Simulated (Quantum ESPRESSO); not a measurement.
# Monolayer T-TiS2: surface electronic structure, part 3 of 5

Aim: the bands that angle-resolved photoemission would see on monolayer T-TiS2, and the vacuum level.

Quantum ESPRESSO 7.5; DFT, PBEsol, plane waves, ultrasoft GBRV pseudopotentials, scalar-relativistic.

So far, gap on the k-mesh (eV): step 3 (relaxation) 0.0560.

## Step 4: Self-consistent run

The self-consistent run comes first.

The input, scf.in:

```
&control
  calculation = 'scf'
  prefix = 'pes'
  outdir = './tmp'
  pseudo_dir = './pp'
  tprnfor = .true.
/
&system
  ibrav = 0
  nat = 3
  ntyp = 2
  ecutwfc = 40.0
  ecutrho = 200.0
  occupations = 'smearing'
  nbnd = 20
  smearing = 'fd'
  degauss = 0.00147
/
&electrons
  conv_thr = 1.8e-08
  mixing_beta = 0.3
  electron_maxstep = 120
  mixing_mode = 'local-TF'
/
ATOMIC_SPECIES
S 32.0600 s_pbesol_v1.4.uspp.F.UPF
Ti 47.8670 ti_pbesol_v1.4.uspp.F.UPF
CELL_PARAMETERS angstrom
 3.412000230 0.000000000 0.000000000
 -1.706000110 2.954877500 0.000000000
 0.000000000 0.000000000 17.847501030
ATOMIC_POSITIONS crystal
S 0.333333330 0.666666670 0.578022540
Ti 0.000000000 0.000000000 0.500000000
S 0.666666670 0.333333330 0.421977460
K_POINTS automatic
12 12 1 0 0 0
```

The run is started by

```bash
> OMP_NUM_THREADS=1 mpirun -n 4 pw.x -nk 4 -in scf.in > scf.out
```

The program printed:

```text
[banner, memory and clock lines left out]
Program PWSCF v.7.5 starts

          URL

     Message from routine setup:
     using ibrav=0 with symmetry is DISCOURAGED, use correct ibrav instead

     G-vector sticks info

     bravais-lattice index     =            0
     lattice parameter (alat)  =       6.4477  a.u.
     unit-cell volume          =    1214.2904 (a.u.)^3
     number of atoms/cell      =            3
     number of atomic types    =            2
     number of electrons       =        24.00
     number of Kohn-Sham states=           20
     kinetic-energy cutoff     =      40.0000  Ry
     charge density cutoff     =     200.0000  Ry
     scf convergence threshold =      1.8E-08
     mixing beta               =       0.3000
     number of iterations used =            8  local-TF  mixing
     Exchange-correlation= SLA  PW   PSX  PSC
                           (   1   4  10   8   0   0   0)

     celldm(1)=   6.447746  celldm(2)=   0.000000  celldm(3)=   0.000000
     celldm(4)=   0.000000  celldm(5)=   0.000000  celldm(6)=   0.000000

     crystal axes: (cart. coord. in units of alat)
               a(1) = (   1.000000   0.000000   0.000000 )
               a(2) = (  -0.500000   0.866025   0.000000 )
               a(3) = (   0.000000   0.000000   5.230803 )

     reciprocal axes: (cart. coord. in units 2 pi/alat)
               b(1) = (  1.000000  0.577351 -0.000000 )
               b(2) = (  0.000000  1.154701  0.000000 )
               b(3) = (  0.000000 -0.000000  0.191175 )

     PseudoPot. # 1 for S  read from file:
     ./pp/s_pbesol_v1.4.uspp.F.UPF
     Pseudo is Ultrasoft + core correction, Zval =  6.0
     Generated by new atomic code, or converted to UPF format
     Using radial grid of  907 points,  6 beta functions with:
                l(1) =   0
                l(2) =   0
                l(3) =   1
                l(4) =   1
                l(5) =   2
                l(6) =   2
     Q(r) pseudized with  8 coefficients,  rinner =    1.300   1.300   1.300
                                                       1.300   1.300

     PseudoPot. # 2 for Ti read from file:
     ./pp/ti_pbesol_v1.4.uspp.F.UPF
     Pseudo is Ultrasoft + core correction, Zval = 12.0
     Generated by new atomic code, or converted to UPF format
     Using radial grid of  851 points,  6 beta functions with:
                l(1) =   0
                l(2) =   0
                l(3) =   1
                l(4) =   1
                l(5) =   2
                l(6) =   2
     Q(r) pseudized with  6 coefficients,  rinner =    1.000   1.000   1.000
                                                       1.000   1.000

     atomic species   valence    mass     pseudopotential
     S                 6.00    32.06000     S ( 1.00)
     Ti               12.00    47.86700     Ti( 1.00)

     12 Sym. Ops., with inversion, found

   Cartesian axes

     site n.     atom                  positions (alat units)
         1        S      tau(   1) = (  -0.0000000   0.5773500   3.0235220  )
         2        Ti     tau(   2) = (   0.0000000   0.0000000   2.6154015  )
         3        S      tau(   3) = (   0.5000000   0.2886750   2.2072810  )

     number of k points=    19  Fermi-Dirac smearing, width (Ry)=  0.0015
                       cart. coord. in units 2pi/alat
        k(    1) = (   0.0000000   0.0000000   0.0000000), wk =   0.0138889
        k(    2) = (   0.0000000   0.0962251   0.0000000), wk =   0.0833333
        k(    3) = (   0.0000000   0.1924502   0.0000000), wk =   0.0833333
        k(    4) = (   0.0000000   0.2886753   0.0000000), wk =   0.0833333
        k(    5) = (   0.0000000   0.3849004   0.0000000), wk =   0.0833333
        k(    6) = (   0.0000000   0.4811254   0.0000000), wk =   0.0833333
        k(    7) = (   0.0000000  -0.5773505   0.0000000), wk =   0.0416667
        k(    8) = (   0.0833333   0.1443376   0.0000000), wk =   0.0833333
        k(    9) = (   0.0833333   0.2405627   0.0000000), wk =   0.1666667
        k(   10) = (   0.0833333   0.3367878   0.0000000), wk =   0.1666667
        k(   11) = (   0.0833333   0.4330129   0.0000000), wk =   0.1666667
        k(   12) = (   0.0833333   0.5292380   0.0000000), wk =   0.1666667
        k(   13) = (   0.1666667   0.2886753   0.0000000), wk =   0.0833333
        k(   14) = (   0.1666667   0.3849004   0.0000000), wk =   0.1666667
        k(   15) = (   0.1666667   0.4811254   0.0000000), wk =   0.1666667
        k(   16) = (   0.1666667   0.5773505   0.0000000), wk =   0.0833333
        k(   17) = (   0.2500000   0.4330129   0.0000000), wk =   0.0833333
        k(   18) = (   0.2500000   0.5292380   0.0000000), wk =   0.1666667
        k(   19) = (   0.3333333   0.5773505   0.0000000), wk =   0.0277778

     Dense  grid:    58081 G-vectors     FFT dimensions: (  30,  30, 160)

     Smooth grid:    41385 G-vectors     FFT dimensions: (  25,  25, 135)

     Check: negative core charge=   -0.000001

     Initial potential from superposition of free atoms

     starting charge      22.9999, renormalised to      24.0000

     negative rho (up, down):  4.002E-03 0.000E+00
     Starting wfcs are   18 randomized atomic wfcs +    2 random wfcs

     per-process dynamical memory:    49.6 Mb

     Self-consistent Calculation

     iteration #  1     ecut=    40.00 Ry     beta= 0.30
     Davidson diagonalization with overlap
     ethr =  1.00E-02,  avg # of iterations =  5.9

     Threshold (ethr) on eigenvalues was too large:
     Diagonalizing with lowered threshold

     Davidson diagonalization with overlap
     ethr =  8.10E-04,  avg # of iterations =  2.8

     negative rho (up, down):  2.931E-03 0.000E+00

     total energy              =    -167.50127741 Ry
     estimated scf accuracy    <       0.22274492 Ry

     iteration #  2     ecut=    40.00 Ry     beta= 0.30
     Davidson diagonalization with overlap
     ethr =  9.28E-04,  avg # of iterations =  1.1

     negative rho (up, down):  1.724E-03 0.000E+00

     total energy              =    -167.44712838 Ry
     estimated scf accuracy    <       0.14733343 Ry

     iteration #  3     ecut=    40.00 Ry     beta= 0.30
     Davidson diagonalization with overlap
     ethr =  6.14E-04,  avg # of iterations =  3.6

     negative rho (up, down):  1.550E-03 0.000E+00

     total energy              =    -167.45953536 Ry
     estimated scf accuracy    <       0.03421053 Ry

     iteration #  4     ecut=    40.00 Ry     beta= 0.30
     Davidson diagonalization with overlap
     ethr =  1.43E-04,  avg # of iterations =  5.5

     negative rho (up, down):  1.479E-03 0.000E+00

[...]
Davidson diagonalization with overlap
     ethr =  2.07E-05,  avg # of iterations =  8.2

     negative rho (up, down):  1.513E-03 0.000E+00

     total energy              =    -167.45904326 Ry
     estimated scf accuracy    <       0.00490983 Ry

     iteration #  7     ecut=    40.00 Ry     beta= 0.30
     Davidson diagonalization with overlap
     ethr =  2.05E-05,  avg # of iterations =  1.0

     negative rho (up, down):  2.365E-03 0.000E+00

     total energy              =    -167.45906345 Ry
     estimated scf accuracy    <       0.00122058 Ry

     iteration #  8     ecut=    40.00 Ry     beta= 0.30
     Davidson diagonalization with overlap
     ethr =  5.09E-06,  avg # of iterations =  7.1

     negative rho (up, down):  2.909E-03 0.000E+00

     total energy              =    -167.45901055 Ry
     estimated scf accuracy    <       0.00147635 Ry

     iteration #  9     ecut=    40.00 Ry     beta= 0.30
     Davidson diagonalization with overlap
     ethr =  5.09E-06,  avg # of iterations =  1.8

     negative rho (up, down):  5.742E-03 0.000E+00

     total energy              =    -167.45915794 Ry
     estimated scf accuracy    <       0.00038007 Ry

     iteration # 10     ecut=    40.00 Ry     beta= 0.30
     Davidson diagonalization with overlap
     ethr =  1.58E-06,  avg # of iterations =  7.2

     negative rho (up, down):  5.314E-03 0.000E+00

     total energy              =    -167.45918658 Ry
     estimated scf accuracy    <       0.00034075 Ry

     iteration # 11     ecut=    40.00 Ry     beta= 0.30
     Davidson diagonalization with overlap
     ethr =  1.42E-06,  avg # of iterations =  1.6

     negative rho (up, down):  3.929E-03 0.000E+00

     total energy              =    -167.45923451 Ry
     estimated scf accuracy    <       0.00001575 Ry

     iteration # 12     ecut=    40.00 Ry     beta= 0.30
     Davidson diagonalization with overlap
     ethr =  6.56E-08,  avg # of iterations =  5.4

     negative rho (up, down):  3.928E-03 0.000E+00

     total energy              =    -167.45923563 Ry
     estimated scf accuracy    <       0.00000067 Ry

     iteration # 13     ecut=    40.00 Ry     beta= 0.30
     Davidson diagonalization with overlap
     ethr =  2.79E-09,  avg # of iterations =  3.6

     negative rho (up, down):  3.941E-03 0.000E+00

     total energy              =    -167.45923604 Ry
     estimated scf accuracy    <       0.00000119 Ry

     iteration # 14     ecut=    40.00 Ry     beta= 0.30
     Davidson diagonalization with overlap
     ethr =  2.79E-09,  avg # of iterations =  1.2

     negative rho (up, down):  3.942E-03 0.000E+00

     total energy              =    -167.45923608 Ry
     estimated scf accuracy    <       0.00000017 Ry

     iteration # 15     ecut=    40.00 Ry     beta= 0.30
     Davidson diagonalization with overlap
     ethr =  6.91E-10,  avg # of iterations =  2.0

     negative rho (up, down):  3.947E-03 0.000E+00

     End of self-consistent calculation

          k = 0.0000 0.0000 0.0000 (  5227 PWs)   bands (ev):

   -58.9055 -35.2545 -35.1935 -35.1935 -15.0837 -13.7612  -6.1216  -4.3725
    -4.3725  -2.8418  -1.4751  -1.4751  -1.0838  -1.0838  -0.3502   2.2693
     2.2693   3.4043   3.8266   4.3395

          k = 0.0000 0.0962 0.0000 (  5217 PWs)   bands (ev):

   -58.9046 -35.2527 -35.2026 -35.1955 -15.0013 -13.7374  -6.0288  -4.6172
    -4.3404  -2.6369  -2.1955  -1.8968  -0.8923  -0.6763  -0.1941   1.9491
     2.1950   3.5366   3.9503   4.5017

          k = 0.0000 0.1925 0.0000 (  5221 PWs)   bands (ev):

   -58.9024 -35.2479 -35.2274 -35.2012 -14.7657 -13.6717  -5.7663  -5.0683
    -4.2629  -3.3239  -2.3928  -2.3778  -0.9443  -0.2430   0.0737   1.4999
     2.0636   3.9062   4.3023   4.9092

          k = 0.0000 0.2887 0.0000 (  5217 PWs)   bands (ev):

   -58.8992 -35.2614 -35.2409 -35.2088 -14.4142 -13.5797  -5.5381  -5.3528
    -4.4167  -4.1950  -2.7487  -2.4594  -1.1132  -0.0156   0.2546   1.4983
     2.0268   4.4767   4.8054   5.4441

          k = 0.0000 0.3849 0.0000 (  5195 PWs)   bands (ev):

   -58.8961 -35.2948 -35.2343 -35.2165 -14.0180 -13.4831  -5.9843  -5.3850
    -4.7299  -4.1953  -2.9147  -2.8755  -1.2648   0.0235   0.3393   1.9363
     2.1041   4.8495   5.3730   5.8700

          k = 0.0000 0.4811 0.0000 (  5156 PWs)   bands (ev):

   -58.8939 -35.3191 -35.2294 -35.2221 -13.6945 -13.4020  -6.5525  -5.5603
    -4.4271  -4.2452  -3.2714  -2.9427  -1.3663  -0.0063   0.3568   2.1981
     2.4248   4.6940   5.3483   6.3165

          k = 0.0000-0.5774 0.0000 (  5154 PWs)   bands (ev):

   -58.8930 -35.3280 -35.2276 -35.2241 -13.5740 -13.3618  -6.7948  -5.5796
    -4.3321  -4.2726  -3.3904  -2.9371  -1.4080  -0.0235   0.3480   2.2361
     2.6279   4.7043   5.0427   6.3966

          k = 0.0833 0.1443 0.0000 (  5225 PWs)   bands (ev):

   -58.9031 -35.2494 -35.2191 -35.1998 -14.8422 -13.6927  -5.8501  -4.9391
    -4.3024  -2.9131  -2.4532  -2.3872  -0.7697  -0.4457   0.0224   1.6650
     1.9948   3.7874   4.1891   4.7871

          k = 0.0833 0.2406 0.0000 (  5218 PWs)   bands (ev):

[...]
1.8284   4.2606   4.6323   5.2662

          k = 0.0833 0.3368 0.0000 (  5204 PWs)   bands (ev):

[...]
2.0127   4.9037   5.1504   5.8340

          k = 0.0833 0.4330 0.0000 (  5162 PWs)   bands (ev):

[...]
2.3387   5.0352   5.8913   5.9372

          k = 0.0833 0.5292 0.0000 (  5160 PWs)   bands (ev):

[...]
2.5503   5.0063   5.3736   6.6351

          k = 0.1667 0.2887 0.0000 (  5217 PWs)   bands (ev):

[...]
1.9293   4.8332   5.1223   5.7973

          k = 0.1667 0.3849 0.0000 (  5170 PWs)   bands (ev):

[...]
2.2792   5.4617   5.6491   6.3862

          k = 0.1667 0.4811 0.0000 (  5157 PWs)   bands (ev):

[...]
2.4278   5.5265   6.1579   6.5732

          k = 0.1667 0.5774 0.0000 (  5168 PWs)   bands (ev):

   -58.8923 -35.3163 -35.2454 -35.2262 -13.4672 -13.3444  -6.4881  -5.6317
    -4.4915  -4.3142  -3.8338  -3.4919  -0.7662   0.0613   0.2237   1.6901
     2.4107   5.7134   5.7486   7.1578

          k = 0.2500 0.4330 0.0000 (  5150 PWs)   bands (ev):

   -58.8930 -35.3021 -35.2504 -35.2276 -13.5717 -13.3869  -5.9279  -5.7624
    -4.6829  -4.2247  -4.1939  -3.2770  -0.4921   0.0172   0.1518   1.3882
     2.3699   5.8959   6.1386   6.8564

          k = 0.2500 0.5292 0.0000 (  5169 PWs)   bands (ev):

   -58.8919 -35.3032 -35.2642 -35.2253 -13.3964 -13.3426  -6.1044  -5.7105
    -5.0345  -4.2405  -3.9507  -3.6286  -0.4961   0.1066   0.1478   1.5478
     2.1930   6.0981   6.3505   6.8781

          k = 0.3333 0.5774 0.0000 (  5172 PWs)   bands (ev):

   -58.8915 -35.2864 -35.2864 -35.2245 -13.3294 -13.3294  -5.7424  -5.7424
    -5.5874  -4.1272  -3.8707  -3.8707  -0.4405   0.1432   0.1432   1.8068
     1.8068   6.1854   6.8225   6.8225

     the Fermi energy is    -1.4493 ev

!    total energy              =    -167.45923610 Ry
     estimated scf accuracy    <          8.6E-10 Ry
     smearing contrib. (-TS)   =      -0.00005279 Ry
     internal energy E=F+TS    =    -167.45918332 Ry

     The total energy is F=E-TS. E is the sum of the following terms:
     one-electron contribution =    -745.09416062 Ry
     hartree contribution      =     372.35601760 Ry
     xc contribution           =     -34.54937126 Ry
     ewald contribution        =     239.82833096 Ry

     convergence has been achieved in  15 iterations

     negative rho (up, down):  3.947E-03 0.000E+00

     Forces acting on atoms (cartesian axes, Ry/au):

     atom    1 type  1   force =    -0.00000000   -0.00000000    0.00150457
     atom    2 type  2   force =     0.00000000    0.00000000    0.00000000
     atom    3 type  1   force =     0.00000000    0.00000000   -0.00150457

     Total force =     0.002128     Total SCF correction =     0.000027

     XML data file, charge density, pseudopotentials, collected wavefunctions

                                        0.00s GPU  (     424 calls)
```

Run time: 48 s. Hardware: 4 MPI ranks of AMD EPYC (Zen 3), shared host; 2.9 min of CPU time.

This step gave:

* free energy: -2278.3990 eV
* Fermi energy: -1.449 eV
* gap on the k-mesh: 0.06712 eV

## Step 5: Planar potential and vacuum level

pp.x writes the bare plus Hartree potential and average.x takes its planar mean, whose flat part in the vacuum is the vacuum level.

The input, pp.in:

```
&inputpp
  prefix = 'pes'
  outdir = './tmp'
  filplot = 'v.dat'
  plot_num = 11
/
```

The input, average.in:

```
1
v.dat
1.0
400
3
3.779
```

The run is started by

```bash
> OMP_NUM_THREADS=1 pp.x -in pp.in > pp.out
> OMP_NUM_THREADS=1 average.x < average.in > average.out
```

The program printed:

```text
[banner, memory and clock lines left out]
Program POST-PROC v.7.5 starts

          URL

     ./tmp/pes.save/

     IMPORTANT: XC functional enforced from input :
     Exchange-correlation= PBESOL
                           (   1   4  10   8   0   0   0)
     Any further DFT definition will be discarded
     Please, verify this is what you really want

     G-vector sticks info

     Check: negative core charge=   -0.000001

     negative rho (up, down):  3.947E-03 0.000E+00

     Calling punch_plot, plot_num =  11
     Writing data to file  v.dat
     Message from routine chdens:
     namelist plot not found or invalid, exiting
```

Run time: 7 s. Hardware: 1 MPI rank.

Numbers from this step:

| Item | Value |
| --- | --- |
| ionisation potential, upper face | 5.797 eV |
| upper vacuum level less the lowest empty level (Kohn–Sham affinity) | 5.730 eV |
| ionisation potential, lower face | 5.797 eV |

From the valence-band maximum. The planar mean, electrostatic potential by z:

```csv
z (Å),"planar mean, electrostatic potential (eV)"
0.0,5.80
0.5,5.80
1.0,5.80
1.5,5.80
2.0,5.80
2.5,5.80
3.0,5.80
3.5,5.80
4.0,5.80
4.5,5.79
5.0,5.78
5.5,5.73
6.0,5.45
6.5,4.09
7.0,-2.24
7.5,-11.2
8.0,-7.34
8.5,-9.38
9.0,-14.2
9.5,-7.10
10.0,-9.38
10.5,-9.63
11.0,0.701
11.5,4.75
12.0,5.59
12.5,5.75
13.0,5.79
13.5,5.79
14.0,5.80
14.5,5.80
15.0,5.80
15.5,5.80
16.0,5.80
16.5,5.80
17.0,5.80
17.5,5.80
```

(Continued in part 4 of 5.)

[Logs are printed without paths, hosts, clocks, repeated set-up lines and the standing remarks that a program may print on its own settings, such as how far it seeks lower states.]

[Hosts, paths, dates, database ids (printed as entryN), source tags and the programs' standing remarks are cut or masked in the printed files.]

[Maps of the electrostatic potential energy from the unnamed code leave out the sawtooth potential of an applied field or a dipole correction, so their vacuum need not be flat; work functions include it.]
